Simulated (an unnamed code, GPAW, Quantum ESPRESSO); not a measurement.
# Bands by layer and vacuum level of the (100) face of bcc Na (6-atom slab), part 4 of 8

Aim: the bands that angle-resolved photoemission would see on the (100) face of bcc Na (6-atom slab), and the vacuum level.

unnamed code, Quantum ESPRESSO 7.5 and GPAW 26.7.0; DFT, LDA, plane-wave PAW, default files, scalar-relativistic (the session's first sound run).

So far, work function, upper face (eV): step 3 (relaxing the atoms, LDA) 2.79; step 4 (bands by layer, LDA) 2.84; step 6 (Quantum ESPRESSO: planar potential) 2.85.

### Step 7. Projected DOS and spectra

Level of this step: DFT, LDA, plane waves, ultrasoft GBRV pseudopotentials, scalar-relativistic (Quantum ESPRESSO).

projwfc.x splits the states by atom and shell, which the spectra need, since each shell has its own cross section.

File projwfc.in:

```
&projwfc
  prefix = 'pes'
  outdir = './tmp'
  filpdos = 'pes'
  ngauss = 0
  degauss = 0.01102
  DeltaE = 0.05
  Emin = -30.86
  Emax = 11.14
/
```

Started as:

```bash
$ OMP_NUM_THREADS=1 mpirun -n 8 projwfc.x -in projwfc.in > projwfc.out
```

Output:

```text
[banner, memory and clock lines left out]
Program PROJWFC v.7.5 starts

          URL

     ./tmp/pes.save/

     IMPORTANT: XC functional enforced from input :
     Exchange-correlation= PZ
                           (   1   1   0   0   0   0   0)
     Any further DFT definition will be discarded
     Please, verify this is what you really want

     negative rho (up, down):  2.413E-06 0.000E+00

     Gaussian broadening (read from input): ngauss,degauss=   0    0.011020

     Calling projwave ....
     one sub-group per band group will be used

     linear algebra parallelized on   4 procs

  Problem Sizes
  natomwfc =           30
  nx       =           15
  nbnd     =           41
  nkstot   =           21
  npwx     =         1790
  nkb      =           78

     Atomic states used for projection
     (read from pseudopotential files):

     state #   1: atom   1 (Na ), wfc  1 (l=0 m= 1)
     state #   2: atom   1 (Na ), wfc  2 (l=1 m= 1)
     state #   3: atom   1 (Na ), wfc  2 (l=1 m= 2)
     state #   4: atom   1 (Na ), wfc  2 (l=1 m= 3)
     state #   5: atom   1 (Na ), wfc  3 (l=0 m= 1)
     state #   6: atom   2 (Na ), wfc  1 (l=0 m= 1)
     state #   7: atom   2 (Na ), wfc  2 (l=1 m= 1)
     state #   8: atom   2 (Na ), wfc  2 (l=1 m= 2)
     state #   9: atom   2 (Na ), wfc  2 (l=1 m= 3)
     state #  10: atom   2 (Na ), wfc  3 (l=0 m= 1)
     state #  11: atom   3 (Na ), wfc  1 (l=0 m= 1)
     state #  12: atom   3 (Na ), wfc  2 (l=1 m= 1)
     state #  13: atom   3 (Na ), wfc  2 (l=1 m= 2)
     state #  14: atom   3 (Na ), wfc  2 (l=1 m= 3)
     state #  15: atom   3 (Na ), wfc  3 (l=0 m= 1)
     state #  16: atom   4 (Na ), wfc  1 (l=0 m= 1)
[...]
state #  23: atom   5 (Na ), wfc  2 (l=1 m= 2)
     state #  24: atom   5 (Na ), wfc  2 (l=1 m= 3)
     state #  25: atom   5 (Na ), wfc  3 (l=0 m= 1)
     state #  26: atom   6 (Na ), wfc  1 (l=0 m= 1)
     state #  27: atom   6 (Na ), wfc  2 (l=1 m= 1)
     state #  28: atom   6 (Na ), wfc  2 (l=1 m= 2)
     state #  29: atom   6 (Na ), wfc  2 (l=1 m= 3)
     state #  30: atom   6 (Na ), wfc  3 (l=0 m= 1)

 k =   0.0000000000  0.0000000000  0.0000000000
==== e(   1) =   -53.66176 eV ====
     psi = 0.496*[#   1]+0.496*[#  26]+0.004*[#  10]+0.004*[#  25]
    |psi|^2 = 1.000
==== e(   2) =   -53.66176 eV ====
     psi = 0.496*[#   1]+0.496*[#  26]+0.003*[#  10]+0.003*[#  25]
    |psi|^2 = 1.000
==== e(   3) =   -53.29280 eV ====
     psi = 0.454*[#   6]+0.454*[#  21]+0.038*[#  11]+0.038*[#  16]+0.005*[#  15]
          +0.005*[#  20]+0.003*[#   5]+0.003*[#  30]
    |psi|^2 = 1.000
==== e(   4) =   -53.29266 eV ====
     psi = 0.473*[#   6]+0.473*[#  21]+0.022*[#  11]+0.022*[#  16]+0.003*[#   5]
          +0.003*[#  30]+0.003*[#  15]+0.003*[#  20]
    |psi|^2 = 1.000
==== e(   5) =   -53.28754 eV ====
     psi = 0.456*[#  11]+0.456*[#  16]+0.040*[#   6]+0.040*[#  21]+0.003*[#  10]
          +0.003*[#  25]+0.001*[#  15]+0.001*[#  20]
    |psi|^2 = 1.000
==== e(   6) =   -53.28620 eV ====
     psi = 0.472*[#  11]+0.472*[#  16]+0.020*[#   6]+0.020*[#  21]+0.004*[#  15]
          +0.004*[#  20]+0.004*[#  10]+0.004*[#  25]
    |psi|^2 = 1.000
==== e(   7) =   -26.16773 eV ====
     psi = 0.499*[#   2]+0.499*[#  27]
    |psi|^2 = 1.000
==== e(   8) =   -26.16773 eV ====
     psi = 0.499*[#   2]+0.499*[#  27]
    |psi|^2 = 1.000
==== e(   9) =   -26.15402 eV ====
     psi = 0.250*[#   3]+0.250*[#   4]+0.250*[#  28]+0.250*[#  29]
    |psi|^2 = 1.000
==== e(  10) =   -26.15402 eV ====
     psi = 0.250*[#   3]+0.250*[#   4]+0.250*[#  28]+0.250*[#  29]
    |psi|^2 = 1.000
==== e(  11) =   -26.15402 eV ====
     psi = 0.250*[#   3]+0.250*[#   4]+0.250*[#  28]+0.250*[#  29]
    |psi|^2 = 1.000
==== e(  12) =   -26.15402 eV ====
     psi = 0.250*[#   3]+0.250*[#   4]+0.250*[#  28]+0.250*[#  29]
    |psi|^2 = 1.000
==== e(  13) =   -25.80285 eV ====
     psi = 0.404*[#   7]+0.404*[#  22]+0.095*[#  12]+0.095*[#  17]
    |psi|^2 = 1.000
==== e(  14) =   -25.80244 eV ====
     psi = 0.126*[#  13]+0.126*[#  14]+0.126*[#  18]+0.126*[#  19]+0.124*[#   8]
          +0.124*[#   9]+0.124*[#  23]+0.124*[#  24]
    |psi|^2 = 1.000
==== e(  15) =   -25.80244 eV ====
     psi = 0.126*[#  13]+0.126*[#  14]+0.126*[#  18]+0.126*[#  19]+0.124*[#   8]
          +0.124*[#   9]+0.124*[#  23]+0.124*[#  24]
    |psi|^2 = 1.000
==== e(  16) =   -25.80145 eV ====
     psi = 0.335*[#   7]+0.335*[#  22]+0.164*[#  12]+0.164*[#  17]
    |psi|^2 = 1.000
[...]
psi = 0.188*[#   8]+0.188*[#   9]+0.188*[#  23]+0.188*[#  24]+0.062*[#  13]
          +0.062*[#  14]+0.062*[#  18]+0.062*[#  19]
[...]
psi = 0.188*[#   8]+0.188*[#   9]+0.188*[#  23]+0.188*[#  24]+0.062*[#  13]
          +0.062*[#  14]+0.062*[#  18]+0.062*[#  19]
[...]
psi = 0.335*[#  12]+0.335*[#  17]+0.164*[#   7]+0.164*[#  22]
[...]
psi = 0.126*[#   8]+0.126*[#   9]+0.126*[#  23]+0.126*[#  24]+0.124*[#  13]
          +0.124*[#  14]+0.124*[#  18]+0.124*[#  19]
[...]
psi = 0.126*[#   8]+0.126*[#   9]+0.126*[#  23]+0.126*[#  24]+0.124*[#  13]
          +0.124*[#  14]+0.124*[#  18]+0.124*[#  19]
[...]
psi = 0.404*[#  12]+0.404*[#  17]+0.095*[#   7]+0.095*[#  22]
[...]
psi = 0.188*[#  13]+0.188*[#  14]+0.188*[#  18]+0.188*[#  19]+0.062*[#   8]
          +0.062*[#   9]+0.062*[#  23]+0.062*[#  24]
[...]
psi = 0.188*[#  13]+0.188*[#  14]+0.188*[#  18]+0.188*[#  19]+0.062*[#   8]
          +0.062*[#   9]+0.062*[#  23]+0.062*[#  24]
[...]
psi = 0.244*[#  15]+0.244*[#  20]+0.183*[#  10]+0.183*[#  25]+0.062*[#   5]
          +0.062*[#  30]+0.005*[#  11]+0.005*[#  16]+0.003*[#   6]+0.003*[#  21]
          +0.001*[#   1]+0.001*[#  26]
[...]
psi = 0.257*[#  10]+0.257*[#  25]+0.176*[#   5]+0.176*[#  30]+0.057*[#  15]
          +0.057*[#  20]+0.003*[#   6]+0.003*[#  21]+0.003*[#   1]+0.003*[#  26]

[...]
psi = 0.277*[#   5]+0.277*[#  30]+0.181*[#  15]+0.181*[#  20]+0.034*[#  10]
          +0.034*[#  25]
[...]
psi = 0.281*[#   5]+0.281*[#  30]+0.136*[#  15]+0.136*[#  20]+0.066*[#  10]
          +0.066*[#  25]
[...]
+0.050*[#  20]+0.002*[#   6]+0.002*[#  21]+0.001*[#   1]+0.001*[#  26]

[...]
+0.012*[#  30]+0.001*[#  11]+0.001*[#  16]+0.001*[#   6]+0.001*[#  21]

[...]
+0.001*[#  20]
[...]
+0.003*[#  30]
[...]
+0.002*[#  30]
[...]
+0.069*[#  23]+0.069*[#  24]
[...]
+0.043*[#  24]+0.041*[#   7]+0.041*[#  22]+0.029*[#  13]+0.029*[#  14]
          +0.029*[#  18]+0.029*[#  19]
[...]
+0.054*[#   9]+0.054*[#  23]+0.054*[#  24]+0.011*[#   7]+0.011*[#  22]
          +0.001*[#  12]+0.001*[#  17]
[...]
+0.062*[#  30]+0.005*[#  11]+0.005*[#  16]+0.003*[#   6]+0.003*[#  21]
          +0.001*[#   1]+0.001*[#  26]
[...]
+0.058*[#  20]+0.003*[#   6]+0.003*[#  21]+0.002*[#   1]+0.002*[#  26]

[...]
+0.034*[#  25]
[...]
+0.065*[#  25]
[...]
+0.047*[#  20]+0.002*[#   6]+0.002*[#  21]+0.001*[#   1]+0.001*[#  26]

[...]
+0.001*[#  30]
[...]
+0.008*[#  30]
[...]
+0.004*[#  20]
[...]
+0.002*[#  30]
[...]
psi = 0.004*[#  15]+0.004*[#  20]
[...]
psi = 0.001*[#   5]+0.001*[#  30]
[...]
+0.004*[#  30]
[...]
k =   0.0000000000  0.2000000000  0.0000000000
[...]
+0.003*[#  25]
[...]
psi = 0.499*[#   2]+0.499*[#  27]
[...]
psi = 0.499*[#   2]+0.499*[#  27]
[...]
+0.082*[#  19]+0.051*[#  12]+0.051*[#  17]+0.010*[#   8]+0.010*[#   9]
          +0.010*[#  23]+0.010*[#  24]
[...]
+0.023*[#   7]+0.023*[#  22]
[...]
+0.003*[#  23]+0.003*[#  24]
[...]
+0.029*[#  18]+0.029*[#  19]
[...]
+0.022*[#  23]+0.022*[#  24]
[...]
+0.012*[#  12]+0.012*[#  17]
[...]
+0.033*[#  25]
[...]
+0.061*[#  25]
[...]
+0.006*[#  30]
[...]
psi = 0.002*[#  10]+0.002*[#  25]
[...]
psi = 0.001*[#  15]+0.001*[#  20]
[...]
k =   0.0000000000  0.3000000000  0.0000000000
[...]
psi = 0.499*[#   2]+0.499*[#  27]
[...]
psi = 0.499*[#   2]+0.499*[#  27]
[...]
k =   0.0000000000  0.4000000000  0.0000000000
[...]
psi = 0.499*[#   1]+0.499*[#  26]
[...]
psi = 0.499*[#   1]+0.499*[#  26]
[...]
psi = 0.499*[#   2]+0.499*[#  27]
[...]
k =   0.0000000000 -0.5000000000  0.0000000000
[...]
k =   0.1000000000  0.1000000000  0.0000000000
[...]
k =   0.1000000000  0.2000000000  0.0000000000
[...]
k =   0.1000000000  0.3000000000  0.0000000000
[...]
k =   0.1000000000  0.4000000000  0.0000000000
[...]
k =   0.1000000000 -0.5000000000  0.0000000000
[...]
k =   0.2000000000  0.2000000000  0.0000000000
[...]
k =   0.2000000000  0.3000000000  0.0000000000
[...]
+0.035*[#  20]+0.001*[#   6]+0.001*[#  21]
[...]
k =   0.2000000000  0.4000000000  0.0000000000
[...]
k =   0.2000000000 -0.5000000000  0.0000000000
[...]
k =   0.3000000000  0.3000000000  0.0000000000
[...]
+0.117*[#   9]+0.117*[#  23]+0.117*[#  24]
[...]
+0.066*[#  14]+0.066*[#  18]+0.066*[#  19]
[...]
+0.124*[#  24]+0.021*[#  12]+0.021*[#  17]
[...]
+0.117*[#  14]+0.117*[#  18]+0.117*[#  19]
[...]
+0.066*[#   9]+0.066*[#  23]+0.066*[#  24]
[...]
+0.028*[#  30]+0.001*[#  11]+0.001*[#  16]
[...]
+0.055*[#  20]+0.002*[#   6]+0.002*[#  21]
[...]
k =   0.3000000000  0.4000000000  0.0000000000
[...]
+0.007*[#   7]+0.007*[#  22]
[...]
+0.013*[#  18]+0.013*[#  19]
[...]
+0.093*[#  24]+0.006*[#  12]+0.006*[#  17]+0.001*[#  13]+0.001*[#  14]
          +0.001*[#  18]+0.001*[#  19]
[...]
+0.060*[#  14]+0.060*[#  18]+0.060*[#  19]+0.001*[#   8]+0.001*[#   9]
          +0.001*[#  23]+0.001*[#  24]
[...]
+0.076*[#  24]+0.071*[#  13]+0.071*[#  14]+0.071*[#  18]+0.071*[#  19]
          +0.014*[#   7]+0.014*[#  22]
[...]
+0.086*[#  24]+0.058*[#  13]+0.058*[#  14]+0.058*[#  18]+0.058*[#  19]
          +0.002*[#   7]+0.002*[#  22]
[...]
+0.078*[#  19]+0.077*[#   8]+0.077*[#   9]+0.077*[#  23]+0.077*[#  24]
          +0.012*[#   7]+0.012*[#  22]
[...]
+0.043*[#  22]+0.041*[#   8]+0.041*[#   9]+0.041*[#  23]+0.041*[#  24]

[...]
+0.064*[#   9]+0.064*[#  23]+0.064*[#  24]+0.005*[#   7]+0.005*[#  22]

[...]
+0.047*[#  20]
[...]
+0.016*[#  25]
[...]
psi = 0.103*[#  15]+0.103*[#  20]+0.091*[#   5]+0.091*[#  30]+0.010*[#  10]
          +0.010*[#  25]
[...]
psi = 0.063*[#  10]+0.063*[#  25]+0.040*[#  15]+0.040*[#  20]+0.025*[#   5]
          +0.025*[#  30]
[...]
psi = 0.008*[#  10]+0.008*[#  25]+0.003*[#  15]+0.003*[#  20]+0.002*[#   5]
          +0.002*[#  30]
[...]
psi = 0.094*[#   5]+0.094*[#  30]+0.074*[#  10]+0.074*[#  25]+0.011*[#  15]
          +0.011*[#  20]
[...]
psi = 0.037*[#   5]+0.037*[#  30]+0.007*[#  10]+0.007*[#  25]+0.004*[#  15]
          +0.004*[#  20]
[...]
psi = 0.010*[#  10]+0.010*[#  25]+0.002*[#  15]+0.002*[#  20]
[...]
psi = 0.024*[#  15]+0.024*[#  20]+0.005*[#   5]+0.005*[#  30]
[...]
psi = 0.014*[#  15]+0.014*[#  20]+0.005*[#  10]+0.005*[#  25]+0.004*[#   5]
          +0.004*[#  30]
[...]
psi = 0.010*[#  10]+0.010*[#  25]+0.004*[#  15]+0.004*[#  20]
[...]
psi = 0.004*[#  10]+0.004*[#  25]+0.002*[#   5]+0.002*[#  30]
[...]
k =   0.3000000000 -0.5000000000  0.0000000000
[...]
psi = 0.499*[#   1]+0.499*[#  26]
[...]
psi = 0.499*[#   1]+0.499*[#  26]
[...]
psi = 0.499*[#   6]+0.499*[#  21]
[...]
psi = 0.499*[#   6]+0.499*[#  21]
[...]
psi = 0.498*[#  11]+0.498*[#  16]
[...]
psi = 0.498*[#  11]+0.498*[#  16]
    |psi|^2 = 1.000
==== e(   7) =   -26.16716 eV ====
     psi = 0.499*[#   2]+0.499*[#  27]
    |psi|^2 = 1.000
==== e(   8) =   -26.16716 eV ====
     psi = 0.499*[#   2]+0.499*[#  27]
    |psi|^2 = 1.000
==== e(   9) =   -26.15804 eV ====
     psi = 0.250*[#   3]+0.250*[#   4]+0.250*[#  28]+0.250*[#  29]
    |psi|^2 = 1.000
==== e(  10) =   -26.15804 eV ====
     psi = 0.250*[#   3]+0.250*[#   4]+0.250*[#  28]+0.250*[#  29]
    |psi|^2 = 1.000
==== e(  11) =   -26.15639 eV ====
     psi = 0.250*[#   3]+0.250*[#   4]+0.250*[#  28]+0.250*[#  29]
    |psi|^2 = 1.000
==== e(  12) =   -26.15639 eV ====
     psi = 0.250*[#   3]+0.250*[#   4]+0.250*[#  28]+0.250*[#  29]
    |psi|^2 = 1.000
==== e(  13) =   -25.80838 eV ====
     psi = 0.126*[#  13]+0.126*[#  14]+0.126*[#  18]+0.126*[#  19]+0.085*[#   7]
          +0.085*[#  22]+0.078*[#   8]+0.078*[#   9]+0.078*[#  23]+0.078*[#  24]
          +0.005*[#  12]+0.005*[#  17]
    |psi|^2 = 1.000
==== e(  14) =   -25.80838 eV ====
     psi = 0.126*[#  13]+0.126*[#  14]+0.126*[#  18]+0.126*[#  19]+0.085*[#   7]
          +0.085*[#  22]+0.078*[#   8]+0.078*[
```

This step gave:

| Quantity | Value |
| --- | --- |
| share of occupied states in no projected shell | 0.0054 of the occupied states in the window |
| DOS at the Fermi level | 3.090 states/eV/cell |

Simulated valence spectra by photon energy, shown to 13 eV, since a deeper line would dwarf them at some energies; the 100 % can be that line's tail at the edge; this run's widths, added to any smearing of the DOS itself: Gaussian 0.3 eV, Lorentzian 0.05 eV plus 0.05 an eV of depth. Table of intensity by binding energy, zero at the Fermi level; values in % of the maximum within 13 eV:

| binding energy (eV) | 21.2 eV | 40.8 eV | 1486.7 eV | 5950 eV | 9251.7 eV |
| --- | --- | --- | --- | --- | --- |
| -1 | 0.898 | 6.51 | 2.99 | 1.47 | 1.28 |
| 0 | 57.0 | 59.8 | 57.7 | 57.0 | 56.9 |
| 1 | 84.2 | 83.2 | 86.8 | 86.8 | 86.8 |
| 2 | 51.4 | 53.0 | 54.9 | 54.1 | 54.0 |
| 3 | 20.8 | 25.5 | 24.2 | 22.6 | 22.4 |
| 4 | 1.08 | 9.65 | 4.31 | 1.99 | 1.69 |
| 5 | 0.399 | 9.95 | 3.95 | 1.37 | 1.04 |
| 6 | 0.218 | 10.8 | 4.14 | 1.28 | 0.915 |
| 7 | 0.139 | 12.0 | 4.51 | 1.32 | 0.911 |
| 8 | 0.0969 | 13.3 | 4.99 | 1.42 | 0.959 |
| 9 | 0.0716 | 15.0 | 5.60 | 1.56 | 1.04 |
| 10 | 0.0551 | 17.0 | 6.34 | 1.75 | 1.16 |
| 11 | 0.0437 | 19.5 | 7.25 | 1.98 | 1.31 |
| 12 | - | 22.6 | 8.38 | 2.28 | 1.50 |

Spectra as before, but with a recipe of its own (widths, and in some runs the light), which changes peak heights and what is resolved: Gaussian 0.3 eV, Lorentzian 0.05 eV plus 0.05 times the binding energy, unpolarised light, analyser at 54.7°, emission 0° from the normal, Fermi edge at 77 K; some photon energies differ too.

[end of part 4 of 8]

[Logs are printed without paths, hosts, clocks, repeated set-up lines and the standing remarks that a program may print on its own settings, such as how far it seeks lower states.]

[Hosts, paths, dates, database ids (printed as entryN), source tags and the programs' standing remarks are cut or masked in the printed files.]

[Maps of the electrostatic potential energy from the unnamed code leave out the sawtooth potential of an applied field or a dipole correction, so their vacuum need not be flat; work functions include it.]
